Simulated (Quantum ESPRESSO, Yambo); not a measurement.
# Excitons of CdSe (Cadmoselite): kernels and approximations, part 2 of 4

How far does the k mesh set the exciton binding of CdSe (Cadmoselite)?

Quantum ESPRESSO 7.5 and Yambo 5.3.0; PBE and many-body steps on it, plane waves. Known limits of the many-body steps: not at the basis limit; mesh may overstate the screening; no spin-orbit coupling; coarse k mesh; bindings not settled in the k mesh.

So far. Step 4 (Screening and self-energy, 3×3×2 mesh, 209 bands …): The gap on the mesh goes from 0.70 eV to 1.28 eV, a correction of +0.58 eV. Step 5 (Empty states on the mesh, 3×3×2 mesh, 70 bands): On this mesh the gap is 0.704 eV.

The database entry behind the starting cell differs from later determinations by our own check (inner coordinate of an old entry), so it need not match the best structure at ambient conditions.

### 7. Excitons

Optical absorption needs the electron-hole interaction, solved here in a basis of vertical transitions on the mesh.

This step: Bethe-Salpeter equation on PBE with a scissors shift, plane waves, norm-conserving pseudopotentials.

bse3.in reads:

```
optics
bss
bse
em1s
dipoles
rim_cut
RandQpts= 1000000
RandGvec= 1 RL
Chimod= "HARTREE"
BSKmod= "SEX"
BSEmod= "resonant"
BSSmod= "d"
BSENGexx= 20 Ry
BSENGBlk= 4 Ry
% BSEQptR
 1 | 1 |
%
% BSEBands
 39 | 48 |
%
% BEnRange
 0 | 3 | eV
%
% BDmRange
 0.1 | 0.1 | eV
%
BEnSteps= 61
% BLongDir
 1 | 0 | 0 |
%
% BndsRnXs
 27 | 70 |
%
NGsBlkXs= 4 Ry
% LongDrXs
 1 | 1 | 1 |
%
% KfnQP_E
 0.581 | 1.0 | 1.0 |
%
WRbsWF
FFTGvecs= 47 Ry
```

Started as:

```sh
$ OMP_NUM_THREADS=1 mpirun -n 8 yambo -F bse3.in -J bse3 -C bse3 > bse3.log
```

Output:

```text
 Yambo, version 5.3.0

 [02] CORE Variables Setup
 =========================

  [... cell, symmetries and grids as in the set-up ...]

  [02.05] Energies & Occupations
  ==============================

  [X] === General ===
  [X] Electronic Temperature                        :  0.000000  0.000000 [eV K]
  [X] Bosonic    Temperature                        :  0.000000  0.000000 [eV K]
  [X] Finite Temperature mode                       : no
  [X] El. density                                   :  0.78285E+24 [cm-3]
  [X] Fermi Level                                   :  8.092667 [eV]

  [X] === Gaps and Widths ===
  [X] Conduction Band Min                           :  0.703774 [eV]
  [X] Valence Band Max                              :  0.000000 [eV]
  [X] Filled Bands                                  :   44
  [X] Empty Bands                                   :   45   70
  [X] Direct Gap                                    :  0.703774 [eV]
  [X] Direct Gap localized at k                     :  1
  [X] Indirect Gap                                  :  0.703774 [eV]
  [X] Indirect Gap between kpts                     :  1  1
  [X] Last valence band width                       :  1.779172 [eV]
  [X] 1st conduction band width                     :  3.696325 [eV]

 [03] Transferred momenta grid and indexing
 ==========================================

 [BZ sampling] Q-grid is User defined and/or read from the database

 IBZ Q-points                                      :   6
 BZ  Q-points                                      :  18

 K/Q-points units:
 rlu = crystal or reduced units; cc = cartesian coordinates; iku = interal k-units

 Q [1]          [rlu]:  0.000000  0.000000  0.000000
 Q [2]          [rlu]:  0.000000  0.000000 -0.500000
 Q [3]          [rlu]: -0.12136E-16  0.33333       0.0000
 Q [4]          [rlu]: -0.12136E-16  0.33333     -0.50000
 Q [5]          [rlu]:  0.333333  0.333333  0.000000
 Q [6]          [rlu]:  0.333333  0.333333 -0.500000

  [03.01] X + BSE indexes
  =======================

   [03.01.01] Sigma indexes
   ========================

 [04] Coloumb potential Random Integration (RIM)
 ===============================================

  [04.01] RIM initialization
  ==========================

  * Diagonal components only detected *

  8 x (sBL volume)        :  0.145330 [a.u.]
  sBZ random points       :  1000000
  Points outside the sBZ  :   7980387
  RL volume               :  0.326993 [a.u.]
  Integrated volume       :  0.327797 [a.u.]

  [04.02] RIM integrals
  =====================

  Gamma point sphere radius             :  0.095368 [a.u.]
  Points outside the sphere             :   800063
  [Int_sBZ(q=0) 1/q^2]*(Vol_sBZ)^(-1/3) =:  7.697419
                                 should be <:  7.795600

  Summary of Coulomb integrals for non-metallic bands |Q|[au] RIM/Bare

  Q [1] 0.100000E-4 0.987406 * Q [2] 0.236818 0.992990
  Q [3] 0.297619 1.087479 * Q [4] 0.380341 1.048230
  Q [5] 0.515491 1.031768 * Q [6] 0.567286 1.024597

 [WARNING] [BS] User bands 39-48 break level degeneracy

 [05] External/Internal QP corrections
 =====================================

 [QP_apply] Action to be applied: USER defined scissor

  [05.01]  QP corrections report
  ==============================

  [K+QP] === General ===
  [K+QP] Electronic Temperature                     :  0.000000  0.000000 [eV K]
  [K+QP] Bosonic    Temperature                     :  0.000000  0.000000 [eV K]
  [K+QP] Finite Temperature mode                    : no
  [K+QP] El. density                                :  0.78285E+24 [cm-3]
  [K+QP] Fermi Level                                :  0.000000 [eV]

  [K+QP] === Gaps and Widths ===
  [K+QP] Conduction Band Min                        :  1.284774 [eV]
  [K+QP] Valence Band Max                           :  0.000000 [eV]
  [K+QP] Filled Bands                               :   44
  [K+QP] Empty Bands                                :   45   70
  [K+QP] Direct Gap                                 :  1.284774 [eV]
[...]

 [11] Game Over & Game summary
```

This step gave:

- transitions in the window: 432
- direct gap of the transition levels: 1.285 eV
- lowest state: 1.224 eV
- first strong exciton (over a fiftieth of the strongest listed): 1.224 eV
- binding of the lowest state below the direct gap: 0.06092 eV
- Coulomb term of one mesh cell: 0.07752 eV

The binding is 0.79 times the screened Coulomb term of one mesh cell (0.08 eV), so it is not shown settled.

The lowest state lies at 1.224 eV, 0.061 eV under the direct gap.

Lines within 3 meV are set at the lowest of them, and the highest group, which the list may cut short, is left out. Exciton lines, with heights relative to the strongest:

| position (eV) | lines merged | strength, relative |
| --- | --- | --- |
| 1.224 | 2 | 100 |
| 1.241 | 1 | 0.0 |
| 1.938 | 2 | 0.0 |
| 2.615 | 2 | 0.0 |
| 2.689 | 1 | 0.0 |
| 3.118 | 2 | 22 |
| 3.225 | 2 | 0.0 |
| 3.279 | 4 | 0.1 |
| 3.433 | 2 | 0.5 |
| 4.076 | 2 | 14 |
| 4.111 | 1 | 0.0 |
| 4.139 | 1 | 0.0 |
| 4.210 | 1 | 0.0 |

Field along x; broadening 0.1 eV; transition window only. Limits: finite bands, cutoff and mesh; mesh may overstate the screening; no spin-orbit coupling; coarse k mesh; exciton not shown settled in the k mesh. ε₂ against photon energy; read off at these points:

| photon energy (eV) | BSE | no electron-hole interaction |
| --- | --- | --- |
| 0.00 | 1.11 | 0.908 |
| 0.15 | 1.43 | 1.15 |
| 0.30 | 1.90 | 1.50 |
| 0.45 | 2.67 | 2.06 |
| 0.55 | 3.48 | 2.63 |
| 0.70 | 5.63 | 4.07 |
| 0.85 | 10.6 | 7.13 |
| 1.00 | 26.3 | 15.5 |
| 1.15 | 102 | 49.7 |
| 1.20 | 149 | 81.4 |
| 1.30 | 99.7 | 137 |
| 1.45 | 25.9 | 37.6 |
| 1.55 | 13.7 | 17.6 |
| 1.70 | 6.90 | 7.86 |
| 1.85 | 4.22 | 4.48 |
| 2.00 | 2.95 | 2.96 |
| 2.15 | 2.30 | 2.19 |
| 2.30 | 2.00 | 1.77 |
| 2.45 | 1.96 | 1.57 |
| 2.55 | 2.11 | 1.54 |
| 2.70 | 2.81 | 1.66 |
| 2.85 | 5.09 | 2.12 |
| 3.00 | 15.3 | 3.48 |

The program warns that the window of bands cuts a degenerate level, which breaks the symmetry of states and spectrum.

### 8. Triplet (no exchange term)

bse4.in, as its differences from bse3.in of step 7:

```diff
@@ -12,3 +12,3 @@
 BSSmod= "d"
-BSENGexx= 20 Ry
+BSENGexx= 1 RL
 BSENGBlk= 4 Ry
```

Started as:

```sh
$ OMP_NUM_THREADS=1 mpirun -n 8 yambo -F bse4.in -J bse4,bse3_W -C bse4 > bse4.log
```

Output:

```text
 Yambo, version 5.3.0

 [02] CORE Variables Setup
 =========================

  [... cell, symmetries and grids as in the set-up ...]

  [02.05] Energies & Occupations
  ==============================

  [X] === General ===
  [X] Electronic Temperature                        :  0.000000  0.000000 [eV K]
  [X] Bosonic    Temperature                        :  0.000000  0.000000 [eV K]
  [X] Finite Temperature mode                       : no
  [X] El. density                                   :  0.78285E+24 [cm-3]
  [X] Fermi Level                                   :  8.092667 [eV]

  [X] === Gaps and Widths ===
  [X] Conduction Band Min                           :  0.703774 [eV]
  [X] Valence Band Max                              :  0.000000 [eV]
  [X] Filled Bands                                  :   44
  [X] Empty Bands                                   :   45   70
  [X] Direct Gap                                    :  0.703774 [eV]
  [X] Direct Gap localized at k                     :  1
  [X] Indirect Gap                                  :  0.703774 [eV]
  [X] Indirect Gap between kpts                     :  1  1
  [X] Last valence band width                       :  1.779172 [eV]
  [X] 1st conduction band width                     :  3.696325 [eV]

 [03] Transferred momenta grid and indexing
 ==========================================

 IBZ Q-points                                      :   6
 BZ  Q-points                                      :  18

 K/Q-points units:
 rlu = crystal or reduced units; cc = cartesian coordinates; iku = interal k-units

 Q [1]          [rlu]:  0.000000  0.000000  0.000000
 Q [2]          [rlu]:  0.000000  0.000000 -0.500000
 Q [3]          [rlu]: -0.12136E-16  0.33333       0.0000
[...]

 [11] Game Over & Game summary
[key lines of the parts left out:]
```

The lowest triplet lies at 1.196 eV; without spin-orbit coupling triplets are dark, so no spectrum is read.

The program warns that the window of bands cuts a degenerate level, which breaks the symmetry of states and spectrum.

### 9. Empty states on the mesh, 3×3×4 mesh, 70 bands

This step: Quantum ESPRESSO 7.5; DFT, PBE, plane waves, norm-conserving pseudopotentials.

pw.in reads:

```
&control
  calculation = 'nscf'
  prefix = 'x'
  outdir = 'o'
  pseudo_dir = 'pseudo'
/
&system
  ibrav = 0
  nat = 4
  ntyp = 2
  ecutwfc = 104.0
  nbnd = 70
  force_symmorphic = .true.
/
&electrons
  conv_thr = 1e-9
  electron_maxstep = 80
  diago_full_acc = .true.
  diago_thr_init = 5e-6
/
ATOMIC_SPECIES
  Cd 112.41 Cd.upf
  Se 78.971 Se.upf
CELL_PARAMETERS angstrom
  4.3000000000 -0.0000000000 0.0000000000
  -2.1500000000 3.7239092363 0.0000000000
  0.0000000000 0.0000000000 7.0200000000
ATOMIC_POSITIONS crystal
  Cd 0.3333333333 0.6666666667 0.0000000000
  Cd 0.6666666667 0.3333333333 0.5000000000
  Se 0.3333333333 0.6666666667 0.3850000000
  Se 0.6666666667 0.3333333333 0.8850000000
K_POINTS automatic
  3 3 4 0 0 0
```

Started as:

```sh
$ OMP_NUM_THREADS=1 mpirun -n 8 pw.x -nk 4 -in pw.in > pw.out
```

Output:

```text
[banner, memory and clock lines left out]
Program PWSCF v.7.5 starts

     Atomic positions and unit cell read from directory:
     o/x.save/

     Message from routine setup:
     using ibrav=0 with symmetry is DISCOURAGED, use correct ibrav instead

     bravais-lattice index     =            0
     lattice parameter (alat)  =       8.1258  a.u.
     unit-cell volume          =     758.5798 (a.u.)^3
     number of atoms/cell      =            4
     number of atomic types    =            2
     number of electrons       =        88.00
[...]
24.8751  25.2878  26.2730  26.2730  26.8760  29.0052

          k = 0.0000 0.0000-0.3063 ( 13604 PWs)   bands (ev):

  -198.9189-198.9189-138.3998-138.3998-138.3998-138.3998-138.3898-138.3898
[...]
14.3598  14.3598  14.3598  14.3598  18.1744  18.1744  19.2429  19.2429
    19.2429  19.2429  21.5253  21.5253  21.5253  21.5253  22.3790  22.3790
    23.3792  23.3793  28.5747  28.5747  29.0279  29.0280

          k = 0.0000 0.3849 0.0000 ( 13583 PWs)   bands (ev):

     [... further k-points ...]

     highest occupied, lowest unoccupied level (ev):     8.0927    8.7964

     XML data file, pseudopotentials, collected wavefunctions
```

Elapsed: 11 s, on 8 MPI ranks; peak memory 0.8 GiB.

Numbers from this step:

```
gap                                                           : 0.7038 eV
k of the valence top                                          : 0, 0, 0
k of the conduction bottom                                    : 0, 0, 0
least direct gap                                              : 0.7038 eV
k points computed                                             : 10
lowest point of the top converged band, above the valence top : 18.22 eV
```

On this mesh the gap is 0.704 eV.

### 10. Conversion and set-up

This step: Yambo 5.3.0; conversion and set-up on PBE, plane waves, norm-conserving pseudopotentials.

Started as:

```sh
$ (cd o/x.save; p2y > p2y.log; mv SAVE ../..); yambo > setup.log
```

Output:

```text
 Yambo, version 5.3.0

 [02] CORE Variables Setup
 =========================

  [02.01] Unit cells
  ==================

  Cell kind             :  HCP
  Atoms in the cell     :  Cd  Se
  number of Cd atoms    :  2
  number of Se atoms    :  2

  List of atomic masses
  Mass of Cd    :  112.4100
  Mass of Se    :  78.97100

  List of atomic coordinates    : [cc]
  Cd1       : -0.40629E-09   4.6914       0.0000      order 1
  Cd2       :  4.062911  2.345723  6.632939  order 2
  Se1       : -0.40629E-09   4.6914       5.1074      order 3
[...]
IBZ Q-points                                      :  10
 BZ  Q-points                                      :   36

 K/Q-points units:
 rlu = crystal or reduced units; cc = cartesian coordinates; iku = interal k-units

 Q [ 1]         [rlu]:  0.000000  0.000000  0.000000
 Q [ 2]         [rlu]:  0.000000  0.000000  0.250000
 Q [ 3]         [rlu]:  0.000000  0.000000 -0.500000
[...]
Q [ 8]         [rlu]:  0.333333  0.333333  0.250000
 Q [ 9]         [rlu]:  0.333333  0.333333 -0.500000
 Q [10]         [rlu]:  0.12136E-16 -0.33333      0.25000

  [03.01] X indexes
  =================

   [03.01.01] Sigma indexes
   ========================

 [06] Game Over & Game summary
```

[end of part 2 of 4]

[Paths, hosts, dates, memory and timing lines, banners, echoed tables and standing remarks are left out of the program output.]

[Logs are printed without paths, hosts, clocks, repeated set-up lines and the standing remarks that a program may print on its own settings, such as how far it seeks lower states.]

[Runs of the session that timed out or met a known fault of the program may be left out.]

[Hosts, paths, dates, database ids (printed as entryN), source tags and the programs' standing remarks are cut or masked in the printed files.]
